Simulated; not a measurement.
## V_O (site 1) (+2) in a 144-atom cell of ZrO2 (Pca2_1)

One charge state (+2) of a vacancy in ZrO2 (Pca2_1), run in a cell of 144 host atoms with 1 O taken out.

Method: plane-wave PAW DFT, PBEsol and PBE0; relaxation and single points of a defect supercell at fixed charge in a uniform background.

This is a report of a sequence of runs, with most program output left out.

**1. Set-up**

The cell holds 143 atoms: 48 Zr and 95 O. Its edges and angles: a = 10.513 Å, b = 11.386 Å, c = 15.211 Å, α = 90.0°, β = 90.0°, γ = 62.5°. It derives from ZrO2 (space group Pca2_1). Nearest the centre at fractional (0.451, 0.465, 0.536): Zr28 at 2.03 Å, Zr26 at 2.15 Å, Zr102 at 2.15 Å, O104 at 2.53 Å, O108 at 2.72 Å, O36 at 2.72 Å, O110 at 2.81 Å, O41 at 2.82 Å. The cell carries charge +2.

Known beforehand: the electronic dielectric constant, (5.42, 5.73, 5.43), and the static one, (22.57, 28.82, 27.19), computed on the host (DFPT, PBEsol).

The cell's shortest repeat is 10.5 Å.

**2. Relaxation, PBEsol**

Each atom starts 0.05 Å or so off its site in a random direction. Forces are taken at the zone centre alone. The cell holds 2 electrons fewer than the neutral one, with a uniform background that keeps it neutral on the whole.

The input, qp2.relax/input.yaml:

```yaml
crystal:
  lattice:
    - [5.25657752, 0.0, 0.0]
    - [5.25657752, 10.10017554, 0.0]
    - [0.0, 0.0, 5.07048323]
  atoms:
    - { symbol: Zr, position: [0.164979, 0.866385, 0.747311] }
    - { symbol: Zr, position: [0.664979, 0.366385, 0.747311] }
    - { symbol: Zr, position: [0.39775, 0.133615, 0.747311] }
    - { symbol: Zr, position: [0.89775, 0.633615, 0.747311] }
    - { symbol: Zr, position: [0.335021, 0.633615, 0.247311] }
    - { symbol: Zr, position: [0.835021, 0.133615, 0.247311] }
    - { symbol: Zr, position: [0.10225, 0.366385, 0.247311] }
    - { symbol: Zr, position: [0.60225, 0.866385, 0.247311] }
    - { symbol: O, position: [0.001185, 0.230892, 0.500001] }
    - { symbol: O, position: [0.501185, 0.730892, 0.500001] }
    - { symbol: O, position: [0.402222, 0.964963, 0.608688] }
    - { symbol: O, position: [0.902222, 0.464963, 0.608688] }
    - { symbol: O, position: [0.332149, 0.535037, 0.608688] }
    - { symbol: O, position: [0.832149, 0.035037, 0.608688] }
    - { symbol: O, position: [0.462969, 0.269108, 0.500001] }
    - { symbol: O, position: [0.962969, 0.769108, 0.500001] }
    - { symbol: O, position: [0.167851, 0.964963, 0.108688] }
    - { symbol: O, position: [0.667851, 0.464963, 0.108688] }
    - { symbol: O, position: [0.498815, 0.269108, 1.0e-06] }
    - { symbol: O, position: [0.998815, 0.769108, 1.0e-06] }
    - { symbol: O, position: [0.097778, 0.535037, 0.108688] }
    - { symbol: O, position: [0.597778, 0.035037, 0.108688] }
    - { symbol: O, position: [0.037031, 0.230892, 1.0e-06] }
    - { symbol: O, position: [0.537031, 0.730892, 1.0e-06] }
  supercell: [2, 1, 3]
  defects: [{ vacancy: 35 }]
total_charge: 2
basis:
  ecutwfc: 420
  xc_grid: 2
hamiltonian:
  xc: pbesol
kpoints:
  mp_grid: { grid: [1, 1, 1] }
scf:
  occupations: { method: fixed }
  max_iter: 60
output:
  forces: true
  charged_corrections:
    epsilon: [5.42, 5.73, 5.43]
    static_epsilon: [22.57, 28.82, 27.19]
    defect_position: [0.449356, 0.46632, 0.53537]
relax:
  f_tol: 0.02
  max_steps: 60
  random_displacement: { amplitude: 0.05, seed: 8599 }
checkpoint:
  write: "../qp2.relax.run"
  compress: false
  write_wavefunctions: true
  write_every: 100000
```

The run is started by

```sh
$ dft run input.yaml --threads 32 --pin off --max-ram 131891MiB --backend cuda --events-out ev --progress --plain --runs-dir out
```

The job ended after 5.6 s (1 × NVIDIA GB200 with 32 threads of Arm Neoverse V2, shared host; peak memory 1.9 GiB; 22 s of CPU time).

Step by step:

```tsv
step	energy less that of the first step (eV)	largest force component (eV/Å)
1	0.0000	3.1664
2	-3.5956	0.7542
3	-4.3460	0.2327
4	-4.3558	0.0685
5	-4.3631	0.0130
6	-4.3631	0.0130
```

The atoms that moved most (Å, from the sites as typed, ahead of the random displacement):

```tsv
atom	dx	dy	dz	length
O104	0.014	0.332	0.017	0.333
O65	0.119	0.104	-0.227	0.277
O108	-0.259	-0.081	-0.052	0.276
Zr28	0.104	0.212	0.117	0.264
Zr26	-0.195	-0.060	0.096	0.226
Zr102	0.075	-0.087	-0.170	0.205
O34	0.084	-0.123	0.037	0.153
O68	0.073	-0.072	-0.081	0.131
```

The largest force component ends at 0.0130 eV/Å, within the tolerance of 0.02 eV/Å. The energy fell by 4.36 eV, counted from the randomly displaced start.

Neighbours of the ideal centre at the end:

```tsv
atom	distance (Å)
O104	2.213
Zr28	2.298
Zr102	2.355
Zr26	2.367
O108	2.451
O65	2.567
O36	2.657
O34	2.688
```

**3. Single point on the relaxed structure**

The energy is taken again at one point at (¼, ¼, ¼), on the same structure. This run also reports how far each state near the gap is spread.

The sampling is now one point at (¼, ¼, ¼).

The input, qp2.semi/input.yaml:

```yaml
crystal:
  checkpoint: "../qp2.relax.run"
  host: checkpoint
total_charge: 2
basis:
  ecutwfc: 420
  xc_grid: 2
hamiltonian:
  xc: pbesol
kpoints:
  mp_grid: { grid: [1, 1, 1], shift: [0.25, 0.25, 0.25] }
scf:
  occupations: { method: fixed }
  max_iter: 60
output:
  forces: true
  charged_corrections:
    epsilon: [5.42, 5.73, 5.43]
    static_epsilon: [22.57, 28.82, 27.19]
    defect_position: [0.449356, 0.46632, 0.53537]
  eigenvalues: true
  eigenstates: { localisation: true }
checkpoint:
  read: "../qp2.relax.run"
  write: "../qp2.semi.run"
  compress: false
  write_wavefunctions: false
  write_every: 100000
```

It took 4 s on 1 × NVIDIA GB200 with 32 threads; peak memory 2 GiB.

Under PBEsol at one point at (¼, ¼, ¼) the largest force component on this structure is 0.03 eV/Å.

From eigenstates.tsv, first k-point; energies on the run's zero. The participation number counts the atoms that a state is spread over, of 143; bands count from 0.

```tsv
spin	band	energy (eV)	occupation	participation	largest share on	share
both	566	10.902	2.00	48.0	O41	0.06
both	567	10.917	2.00	46.6	O11	0.04
both	568	10.934	2.00	45.6	O59	0.05
both	569	10.954	2.00	57.0	O11	0.05
both	570	11.039	2.00	44.4	O92	0.05
both	571	11.068	2.00	49.2	O93	0.05
both	572	14.498	0.00	14.2	Zr28	0.16
both	573	15.007	0.00	51.1	Zr25	0.06
both	574	15.054	0.00	61.5	Zr96	0.06
both	575	15.092	0.00	64.7	Zr28	0.05
both	576	15.123	0.00	64.7	Zr28	0.05
```

Under PBEsol at one point at (¼, ¼, ¼), the highest filled state is spread over 49 of 143 atoms, and the lowest empty one, 3.43 eV above it, is spread over 14 of 143 atoms.

**4. Relaxation, PBE0**

A change of functional changes the forces, most of all where a carrier localises, so the structure is relaxed again under PBE0.

The sampling is now the zone centre alone.

The input, qp2.hrelax/input.yaml:

```yaml
crystal:
  checkpoint: "../qp2.relax.run"
  host: checkpoint
total_charge: 2
basis:
  ecutwfc: 420
  xc_grid: 2
hamiltonian:
  xc: pbe0
kpoints:
  mp_grid: { grid: [1, 1, 1] }
scf:
  occupations: { method: fixed }
  max_iter: 60
output:
  forces: true
  charged_corrections:
    epsilon: [5.42, 5.73, 5.43]
    static_epsilon: [22.57, 28.82, 27.19]
    defect_position: [0.449356, 0.46632, 0.53537]
relax:
  f_tol: 0.03
  max_steps: 40
  escape_saddle: false
checkpoint:
  read: "../qp2.relax.run"
  write: "../qp2.hrelax.run"
  compress: false
  write_wavefunctions: true
  write_every: 100000
```

Wall time 40 s (1 × NVIDIA GB200 with 32 threads); peak memory 3.3 GiB.

The steps of the relaxation:

```tsv
step	energy less that of the first step (eV)	largest force component (eV/Å)
1	0.0000	0.1459
2	-0.0252	0.0944
3	-0.0350	0.0562
4	-0.0405	0.0640
5	-0.0451	0.0147
6	-0.0451	0.0147
```

The atoms that moved most (Å):

```tsv
atom	dx	dy	dz	length
O65	0.021	0.017	-0.026	0.037
O68	0.016	-0.019	-0.017	0.030
O59	-0.013	0.014	-0.016	0.025
O12	-0.013	0.016	-0.013	0.024
O67	0.014	-0.019	-0.002	0.024
O36	-0.011	-0.013	-0.016	0.023
O60	-0.010	-0.014	-0.015	0.023
O69	0.011	-0.015	-0.012	0.023
```

The largest force component ends at 0.0147 eV/Å, within the tolerance of 0.03 eV/Å. The energy fell by 0.05 eV.

Neighbours of the ideal centre at the end:

```tsv
atom	distance (Å)
O104	2.202
Zr28	2.295
Zr102	2.350
Zr26	2.373
O108	2.434
O65	2.535
O36	2.665
O34	2.685
```

**5. Levels and charges at this geometry**

This run also reports how far each state near the gap is spread.

The input, qp2.hyb/input.yaml:

```yaml
crystal:
  checkpoint: "../qp2.hrelax.run"
  host: checkpoint
total_charge: 2
basis:
  ecutwfc: 420
  xc_grid: 2
hamiltonian:
  xc: pbe0
kpoints:
  mp_grid: { grid: [1, 1, 1] }
scf:
  occupations: { method: fixed }
  max_iter: 60
output:
  forces: true
  charged_corrections:
    epsilon: [5.42, 5.73, 5.43]
    static_epsilon: [22.57, 28.82, 27.19]
    defect_position: [0.449356, 0.46632, 0.53537]
  eigenvalues: true
  eigenstates: { localisation: true }
checkpoint:
  read: "../qp2.hrelax.run"
  write: "../qp2.hyb.run"
  compress: false
  write_wavefunctions: false
  write_every: 100000
```

Wall time 10 s (1 × NVIDIA GB200 with 32 threads); peak memory 3.3 GiB.

Under PBE0 at the zone centre alone, the highest filled state is spread over 54 of 143 atoms, and the lowest empty one, 5.67 eV above it, is spread over 13 of 143 atoms.

From the caveats of place-levels on the PBE0 run of this state at the zone centre alone, each cut to its opening words:

- charge +2: how wide its charge is, is not read beside other atoms or cores, and a band state would take no correction
- charge +2: its only k-point is the zone centre, where a defect's energies can be off by tenths of an eV or more

**6. What came out**

| Item | Value |
| --- | --- |
| charge | +2 |
| total moment | none, the run has no spin polarisation |
| energy gained in the first finished relaxation of this state as set up | 4.36 eV, from the randomly displaced start |
| largest displacement from the ideal sites (PBE0) | 0.35 Å, counted against the far atoms |
| atoms nearest to the centre (PBE0) | O 2.20, Zr 2.29, Zr 2.35, Zr 2.37, O 2.43, O 2.53 Å |
| correction by place-levels, image charge and alignment (PBE0) | 0.17 eV |
| highest filled state at the first k-point (PBEsol, one point at (¼, ¼, ¼)) | spread over 49 of 143 atoms |
| lowest empty state at the first k-point (PBEsol, one point at (¼, ¼, ¼)) | 3.43 eV above it, spread over 14 of 143 atoms |
| highest filled state at the first k-point (PBE0, zone centre alone) | spread over 54 of 143 atoms |
| lowest empty state at the first k-point (PBE0, zone centre alone) | 5.67 eV above it, spread over 13 of 143 atoms |

**Reading.** At charge +2 the cell relaxes by 4.36 eV from its start (a figure that depends in part on that start) in its first finished relaxation; after the last one (PBE0) atoms stand up to 0.35 Å from the ideal sites; at the first k-point (PBEsol, one point at (¼, ¼, ¼)) the highest filled state is spread over 49 of 143 atoms and the lowest empty one lies 3.43 eV above it. place-levels (PBE0) holds charge +2 at 0 μB, and puts (+2/+1) at 4.07 eV above the valence top, with a gap of 6.31 eV. The energy fell by 4.363 eV from the randomly displaced start; against the sites as typed, O104 ends farthest off, by 0.33 Å. Under PBE0, from the first step to the last the energy fell by 0.045 eV, and the largest move was 0.037 Å (O65). What this leaves open (PBE0 results): sampling at the zone centre alone can move energies of charged and open-shell states by tenths of an eV or more in cells of this size.

[Logs are printed without paths, hosts, clocks, repeated set-up lines and the standing remarks that a program may print on its own settings, such as how far it seeks lower states.]

[Hosts, paths, dates, database ids (printed as entryN), source tags and the programs' standing remarks are cut or masked in the printed files.]

[A defect's name tells the site on which it was built; relaxed atoms can leave that site.]

[For some hosts the program warned that the k-mesh of the response run may be too coarse for force constants and the static dielectric constant; such warnings are not shown here.]
